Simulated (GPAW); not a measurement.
# Quasiparticle gap of NaNbSe2 (P6_3/mmc) in GPAW

How does a plane-wave GW calculation on NaNbSe2 (P6_3/mmc) run from the first input to the gap?

Calculated with GPAW 26.7.0; LDA and many-body steps on it, plane waves.

## (1) The starting structure

It takes space group P6_3/mmc (No. 194, hexagonal). The conventional cell has a = 3.476 Å, b = 3.476 Å, c = 15.366 Å, α = 90.00°, β = 90.00°, γ = 120.00°. Nearest to Na lie 6 Se at 2.95 Å. Nearest to Nb lie 6 Se at 2.61 Å. Nearest to Se lie 3 Nb at 2.61 Å and 3 Na at 2.95 Å. Farther neighbours and most contacts between anions are not listed.

The cell and positions come from the Crystallography Open Database and are kept as given unless a step says otherwise.

## (2) Ground state

This step: GPAW 26.7.0; DFT, LDA, plane waves, PAW.

The ground-state density comes first.

run.py reads:

```python
import json
import numpy as np
from gpaw.mpi import world
from ase import Atoms
from gpaw import GPAW, PW, FermiDirac

atoms = Atoms(['Na', 'Na', 'Nb', 'Nb', 'Se', 'Se', 'Se', 'Se'],
    cell=[[3.4760000000, 0.0000000000, 0.0000000000],
      [-1.7380000000, 3.0103043036, 0.0000000000],
      [0.0000000000, 0.0000000000, 15.3660000000]],
    scaled_positions=[[0.0000000000, 0.0000000000, 0.0000000000],
      [0.0000000000, 0.0000000000, 0.5000000000],
      [0.0000000000, 0.0000000000, 0.2500000000],
      [0.0000000000, 0.0000000000, 0.7500000000],
      [0.3333333333, 0.6666666667, 0.1410000000],
      [0.6666666667, 0.3333333333, 0.6410000000],
      [0.3333333333, 0.6666666667, 0.3590000000],
      [0.6666666667, 0.3333333333, 0.8590000000]],
    pbc=(True, True, True))
calc = GPAW(mode=PW(450),
    xc='LDA',
    kpts={'size': (6, 6, 2), 'gamma': True},
    occupations=FermiDirac(0.001),
    nbands=-10,
    convergence={'density': 1e-6, 'bands': -3},
    maxiter=100,
    txt='gs.txt')
atoms.calc = calc
res = {'energy': atoms.get_potential_energy()}
kpts = calc.get_ibz_k_points()
res['kpts'] = kpts
res['eigenvalues'] = [calc.get_eigenvalues(kpt=k) for k in range(len(kpts))]
res['n_electrons'] = calc.get_number_of_electrons()
calc.write('gs.gpw')

if world.rank == 0:
    with open('result.json', 'w') as f:
        json.dump(res, f, default=lambda x: x.tolist())
```

Started as:

```console
$ mpirun -n 4 gpaw python run.py
```

Numbers of over 12 decimals in the logs are rounded to 6 here.

What it wrote:

```text
__  _  _
 | _ |_)|_||  |
 |__||  | ||/\| - 26.7.0

Input parameters:
  mode=PW(ecut=450.000000),
  convergence={'density': 1e-06, 'bands': -3},
  kpts=MonkhorstPack(size=(6, 6, 2), gamma=True),
  maxiter=100,
  nbands=-10,
  occupations=Occupations(name='fermi-dirac', width=0.001, fixmagmom=False),
  xc=XC(name='LDA')
  [... matrices ...]
Diagonalizing LCAO Hamiltonian
Converting LCAO to pw mode

            Se

       Nb

            Se

       Na
         Se

       NbSe

       Na

Atoms  # Å, Bohr magnetons
|   | symbol |         x |        y |         z |    initial magnetic moments |
| 0 |     Na |  0.000000 | 0.000000 |  0.000000 | ( 0.0000,  0.0000,  0.0000) |
| 1 |     Na |  0.000000 | 0.000000 |  7.683000 | ( 0.0000,  0.0000,  0.0000) |
| 2 |     Nb |  0.000000 | 0.000000 |  3.841500 | ( 0.0000,  0.0000,  0.0000) |
| 3 |     Nb |  0.000000 | 0.000000 | 11.524500 | ( 0.0000,  0.0000,  0.0000) |
| 4 |     Se | -0.000000 | 2.006870 |  2.166606 | ( 0.0000,  0.0000,  0.0000) |
| 5 |     Se |  1.738000 | 1.003435 |  9.849606 | ( 0.0000,  0.0000,  0.0000) |
| 6 |     Se | -0.000000 | 2.006870 |  5.516394 | ( 0.0000,  0.0000,  0.0000) |
| 7 |     Se |  1.738000 | 1.003435 | 13.199394 | ( 0.0000,  0.0000,  0.0000) |

Unit cell  # Å
| periodic |         x |        y |         z |   lengths |     angles |
|      yes |  3.476000 | 0.000000 |  0.000000 |  3.476000 |  90.000000 |
|      yes | -1.738000 | 3.010304 |  0.000000 |  3.476000 |  90.000000 |
|      yes |  0.000000 | 0.000000 | 15.366000 | 15.366000 | 120.000000 |

Number of symmetries: 12
Symmetry operations  # r_c * U_cc + t_c -> r_c
|    | kind |            matrix            |
|  0 |  σ   |  1, 1, 0,  0,-1, 0,  0, 0, 1 |
|  1 |  S6  |  1, 1, 0, -1, 0, 0,  0, 0,-1 |
|  2 |  E   |  1, 0, 0,  0, 1, 0,  0, 0, 1 |
|  3 |  C2  |  1, 0, 0, -1,-1, 0,  0, 0,-1 |
|  4 |  C2  |  0, 1, 0,  1, 0, 0,  0, 0,-1 |
|  5 |  C3  |  0, 1, 0, -1,-1, 0,  0, 0, 1 |
|  6 |  S6  |  0,-1, 0,  1, 1, 0,  0, 0,-1 |
|  7 |  σ   |  0,-1, 0, -1, 0, 0,  0, 0, 1 |
|  8 |  σ   | -1, 0, 0,  1, 1, 0,  0, 0, 1 |
|  9 |  i   | -1, 0, 0,  0,-1, 0,  0, 0,-1 |
| 10 |  C3  | -1,-1, 0,  1, 0, 0,  0, 0, 1 |
| 11 |  C2  | -1,-1, 0,  0, 1, 0,  0, 0,-1 |

BZ-sampling:
  Number of BZ points: 72
  Number of IBZ points: 14

  Monkhorst-Pack size: [6, 6, 2]
  Monkhorst-Pack shift: [0.083333, 0.083333, 0.25]

K-points  # in reciprocal-cell coordinates
|     |                                coordinates |     weight |
|   0 | (  0.00000000,   0.00000000,   0.00000000) | 0.01388889 |
|   1 | (  0.00000000,   0.00000000,   0.50000000) | 0.01388889 |
|   2 | (  0.16666667,   0.00000000,   0.00000000) | 0.08333333 |
|   3 | (  0.16666667,   0.00000000,   0.50000000) | 0.08333333 |
|   4 | (  0.33333333,  -0.16666667,   0.00000000) | 0.08333333 |
|   5 | (  0.33333333,  -0.16666667,   0.50000000) | 0.08333333 |
|   6 | (  0.33333333,   0.00000000,   0.00000000) | 0.08333333 |
|   7 | (  0.33333333,   0.00000000,   0.50000000) | 0.08333333 |
|   8 | (  0.33333333,   0.33333333,   0.00000000) | 0.02777778 |
|   9 | (  0.33333333,   0.33333333,   0.50000000) | 0.02777778 |
| ... |                                            |            |
|  13 | (  0.50000000,   0.50000000,   0.50000000) | 0.04166667 |

Plane wave coefficients: 3534
Cutoff: 450.000000 eV

Spin-components: 1 (collinear spins)
Bands:           42
Projectors:      42
Spin-degeneracy: 2
Datatype:        complex128

  Storage: CPU
  Wave functions: 32_335_296 bytes (8_083_824 per core)
  Projectors: 25_406_304 bytes (6_351_576 per core)
  [... matrices ...]
Parallelization:
  kpt:    4
  domain: 1
  band:   1

Density:
  Valence electrons: 64.0
  Components: 1
  Grid points: [18 18 80]
  Charge: 0.0  # |e|

Potential:
  Grid points: [18 18 80]

species:
  Na:
    name:    Sodium
    Z:       11.0
    valence: 7
    core:    4
    charge:  0.0  # [|e|]
    compensation charges:
      type: gauss
      rc: 0.37  # [Å]
      lmax: 2
    cutoffs:
      filter: 2.17  # [Å]
      core: 2.59  # [Å]
    projectors
    | kind |    occ | energy [eV] | rcut [Å] |
    |   3s |  1.000 |      -2.819 |    1.201 |
    |   2p |  6.000 |     -28.826 |    1.217 |
    |   3p |  0.000 |      -0.774 |    1.217 |
    |    s |        |      24.392 |    1.201 |
    |    d |        |       0.000 |    1.238 |

    Using partial waves for Na as LCAO basis

  Nb:
    name:    Niobium
    Z:       41.0
    valence: 13
    core:    28
    charge:  0.0  # [|e|]
    compensation charges:
      type: gauss
      rc: 0.40  # [Å]
      lmax: 2
    cutoffs:
      filter: 2.35  # [Å]
      core: 1.51  # [Å]
    projectors
    | kind |    occ | energy [eV] | rcut [Å] |
    |   4s |  2.000 |     -58.430 |    1.323 |
    |   5s |  1.000 |      -4.193 |    1.323 |
    |   4p |  6.000 |     -34.616 |    1.323 |
    |   5p |  0.000 |      -1.221 |    1.323 |
    |   4d |  4.000 |      -3.208 |    1.244 |
    |    d |        |      24.003 |    1.244 |

    Using partial waves for Nb as LCAO basis

  Se:
    name:    Selenium
    Z:       34.0
    valence: 6
    core:    28
    charge:  0.0  # [|e|]
    compensation charges:
      type: gauss
      rc: 0.27  # [Å]
      lmax: 2
    cutoffs:
      filter: 1.77  # [Å]
      core: 2.67  # [Å]
    projectors
    | kind |    occ | energy [eV] | rcut [Å] |
    |   4s |  2.000 |     -17.472 |    0.847 |
    |   4p |  4.000 |      -6.656 |    1.005 |
    |    s |        |       9.739 |    0.847 |
    |    p |        |      20.555 |    1.005 |
    |    d |        |       0.000 |    0.847 |

    Using partial waves for Se as LCAO basis

Reference energy: -480457.171768  # eV

eigensolver:
  PPCG
  Converge bands: -3
  niter=2

density mixing:
  MSR1-Mixer
  Pratt-step length: 0.05
  Maximum mixing coefficient: 0.75
  Old densities: 10
  SVD Regularization: 0.005
  Good broyden scale: 1.0
  Trust region scale: 1.0
  Backstep threshold: 4.0
  History deletion threshold: 6.0
  Fourier metric: weight=20.0, sigma=0.015

occupation numbers:
  Fermi-Dirac:
    width: 0.0010  # eV

poisson solver:
  ecut: 3600.000000  # eV

xc functional:
  name: None

Initialization done in: 1.460 s

convergence criteria:
- Maximum integral of absolute [dens]ity change: 1e-06 electrons / valence electron
- Maximum [total energy] change in last 3 cyles: 0.0005 eV / valence electron
- Maximum integral of absolute [eigenst]ate change: 4e-08 eV^2 / valence electron
maximum number of iterations: 100

SCF iterations
|iter     |     time |      energy | eigst |  dens |
|iter:   1|  |  -53.579543 | +0.51 |       |
|iter:   2|  |  -52.865719 | -0.87 | -1.07 |
|iter:   3|  |  -51.176666 | -0.68 | -1.14 |
|iter:   4|  |  -51.065835 | -1.29 | -1.55 |
|iter:   5|  |  -51.060154 | -2.05 | -1.89 |
|iter:   6|  |  -51.046409c| -2.76 | -2.09 |
|iter:   7|  |  -51.046401c| -3.69 | -3.08 |
|iter:   8|  |  -51.046394c| -4.56 | -3.58 |
|iter:   9|  |  -51.046395c| -5.10 | -4.22 |
|iter:  10|  |  -51.046395c| -5.57 | -4.97 |
|iter:  11|  |  -51.046395c| -5.98 | -5.48 |
|iter:  12|  |  -51.046395c| -6.37 | -6.06c|
|iter:  13|  |  -51.046395c| -6.73 | -6.58c|
|iter:  14|  |  -51.046395c| -7.02 | -7.11c|
|iter:  15|  |  -51.046395c| -7.21 | -6.82c|
|iter:  16|  |  -51.046395c| -7.71c| -7.56c|

Converged in 16 steps
SCF loop duration: 15.668 s (0.979 s/step)
Energy contributions relative to reference atoms: (reference = -480457.171768)
  [... matrices ...]
Energy contributions:
  Kinetic:          38.261490
  Coulomb:         -45.221683
  Zero:             -0.373722
  External:          0.000000
  Xc:              -43.712480
  Entropy:          -0.000000
  Spinorbit:         0.000000
  ----------------------------
  Free energy:     -51.046395
  Extrapolated:    -51.046395

dipole moment: (-16.009305, -27.728930, -14.477155)  # |e|*Ang

Fermi level: 7.428
Eigenvalues  # (at kpt = [0.000, 0.000, 0.000])
| band index |      eig [eV] | occ [0-2] |
|          0 |       -48.068 |     2.000 |
|        ... |               |           |
|         24 |         4.650 |     2.000 |
|         25 |         4.650 |     2.000 |
|         26 |         5.452 |     2.000 |
|         27 |         5.452 |     2.000 |
|         28 |         5.469 |     2.000 |
|         29 |         5.469 |     2.000 |
|         30 |         6.011 |     2.000 |
|         31 |         7.043 |     2.000 |
|         32 |         9.204 |     0.000 |
[...]
|         36 |         9.285 |     0.000 |
|         37 |         9.285 |     0.000 |
|         38 |         9.342 |     0.000 |
|         39 |         9.342 |     0.000 |
|        ... |               |           |
|         41 |        10.532 |     0.000 |

Gap: 0.415 eV
Transition (v -> c):
  (s=0, k=9, n=31, [0.33, 0.33, 0.50]) -> (s=0, k=4, n=32, [0.33, -0.17, 0.00])
Direct/indirect transitions are different
Direct gap: 1.150 eV
Transition at: (s=0, k=4, n=31, [0.33, -0.17, 0.00])
# Writing to gs.gpw (mode='')
  [... matrices ...]
```

The job ended after 19 s (4 MPI ranks of Arm Neoverse V2, shared host; peak memory 0.86 GiB; 74 s of CPU time).

Numbers from this step:

| Item | Value |
| --- | --- |
| total energy | -51.0464 eV |
| gap | 0.4148 eV |
| k of the valence top | 0.3333, 0.3333, 0.5 |
| k of the conduction bottom | 0.3333, -0.1667, 0 |
| least direct gap | 1.150 eV |

The gap is indirect, with the least direct gap 0.74 eV higher.

## (3) Empty states on the mesh, 3×3×1 mesh, 375 bands

The sums over transitions need many empty states on a uniform mesh; this step solves for them.

run.py reads:

```python
import json
import numpy as np
from gpaw.mpi import world
from gpaw import GPAW

calc = GPAW('gs.gpw').fixed_density(kpts={'size': (3, 3, 1), 'gamma': True},
    parallel={'domain': 1, 'band': 1},
    txt='nscf.txt')
calc.diagonalize_full_hamiltonian(nbands=375)
calc.write('full.gpw', mode='all')
res = {}
kpts = calc.get_ibz_k_points()
res['kpts'] = kpts
res['eigenvalues'] = [calc.get_eigenvalues(kpt=k) for k in range(len(kpts))]
res['n_electrons'] = calc.get_number_of_electrons()

if world.rank == 0:
    with open('result.json', 'w') as f:
        json.dump(res, f, default=lambda x: x.tolist())
```

Started as:

```console
$ mpirun -n 3 gpaw python run.py
```

What it wrote:

```text
Diagonalizing LCAO Hamiltonian
Converting LCAO to pw mode
convergence criteria:
- Maximum integral of absolute [eigenst]ate change: 4e-08 eV^2 / valence electron
maximum number of iterations: 100

SCF iterations
|iter     |     time |      energy | eigst |  dens |
|iter:   1|  |             | +0.05 |       |
|iter:   2|  |             | -1.19 |       |
|iter:   3|  |             | -2.14 |       |
[...]
|iter:  11|  |             | -6.89 |       |
|iter:  12|  |             | -7.33 |       |
|iter:  13|  |             | -7.63c|       |
SCF steps: 13
  __  _  _
 | _ |_)|_||  |
 |__||  | ||/\| - 26.7.0

Input parameters:
  mode=PW(ecut=450.000000),
  convergence={'density': 1e-06, 'bands': -3},
  gpts=array([18, 18, 80]),
  kpts=MonkhorstPack(size=(3, 3, 1), gamma=True),
  maxiter=100,
  nbands=42,
  occupations=Occupations(name='fermi-dirac', width=0.001, fixmagmom=False),
  parallel={'domain': 1, 'band': 1},
  xc=XC(name='LDA')
Matrix size: 3437x3437
# Writing to full.gpw (mode='all')
  [... matrices ...]

timing:  # [seconds]
  Total: 36.560  # ━━━━━━━━━━━━━━━━━━━━━━━━━━━━━━━━━━━━━━━━━━━━━━━━━━━━━━━━━━
```

Run time: 42 s. Hardware: 3 MPI ranks; peak memory 2.9 GiB.

Numbers from this step:

```
gap                                                           : 0.9695 eV
k of the valence top                                          : 0.3333, 0.3333, 0
k of the conduction bottom                                    : 0.3333, 0, 0
least direct gap                                              : 1.503 eV
k points computed                                             : 3
lowest point of the top converged band, above the valence top : 85.2478 eV
```

On this mesh the gap is 0.969 eV. The earlier step found 0.415 eV, so this mesh misses an edge.

(Part 1 of 2 ends here.)

[Paths, hosts, dates, memory and timing lines, banners, echoed tables and standing remarks are left out of the program output.]

[Logs are printed without paths, hosts, clocks, repeated set-up lines and the standing remarks that a program may print on its own settings, such as how far it seeks lower states.]

[Runs of the session that timed out or met a known fault of the program may be left out.]

[Hosts, paths, dates, database ids (printed as entryN), source tags and the programs' standing remarks are cut or masked in the printed files.]
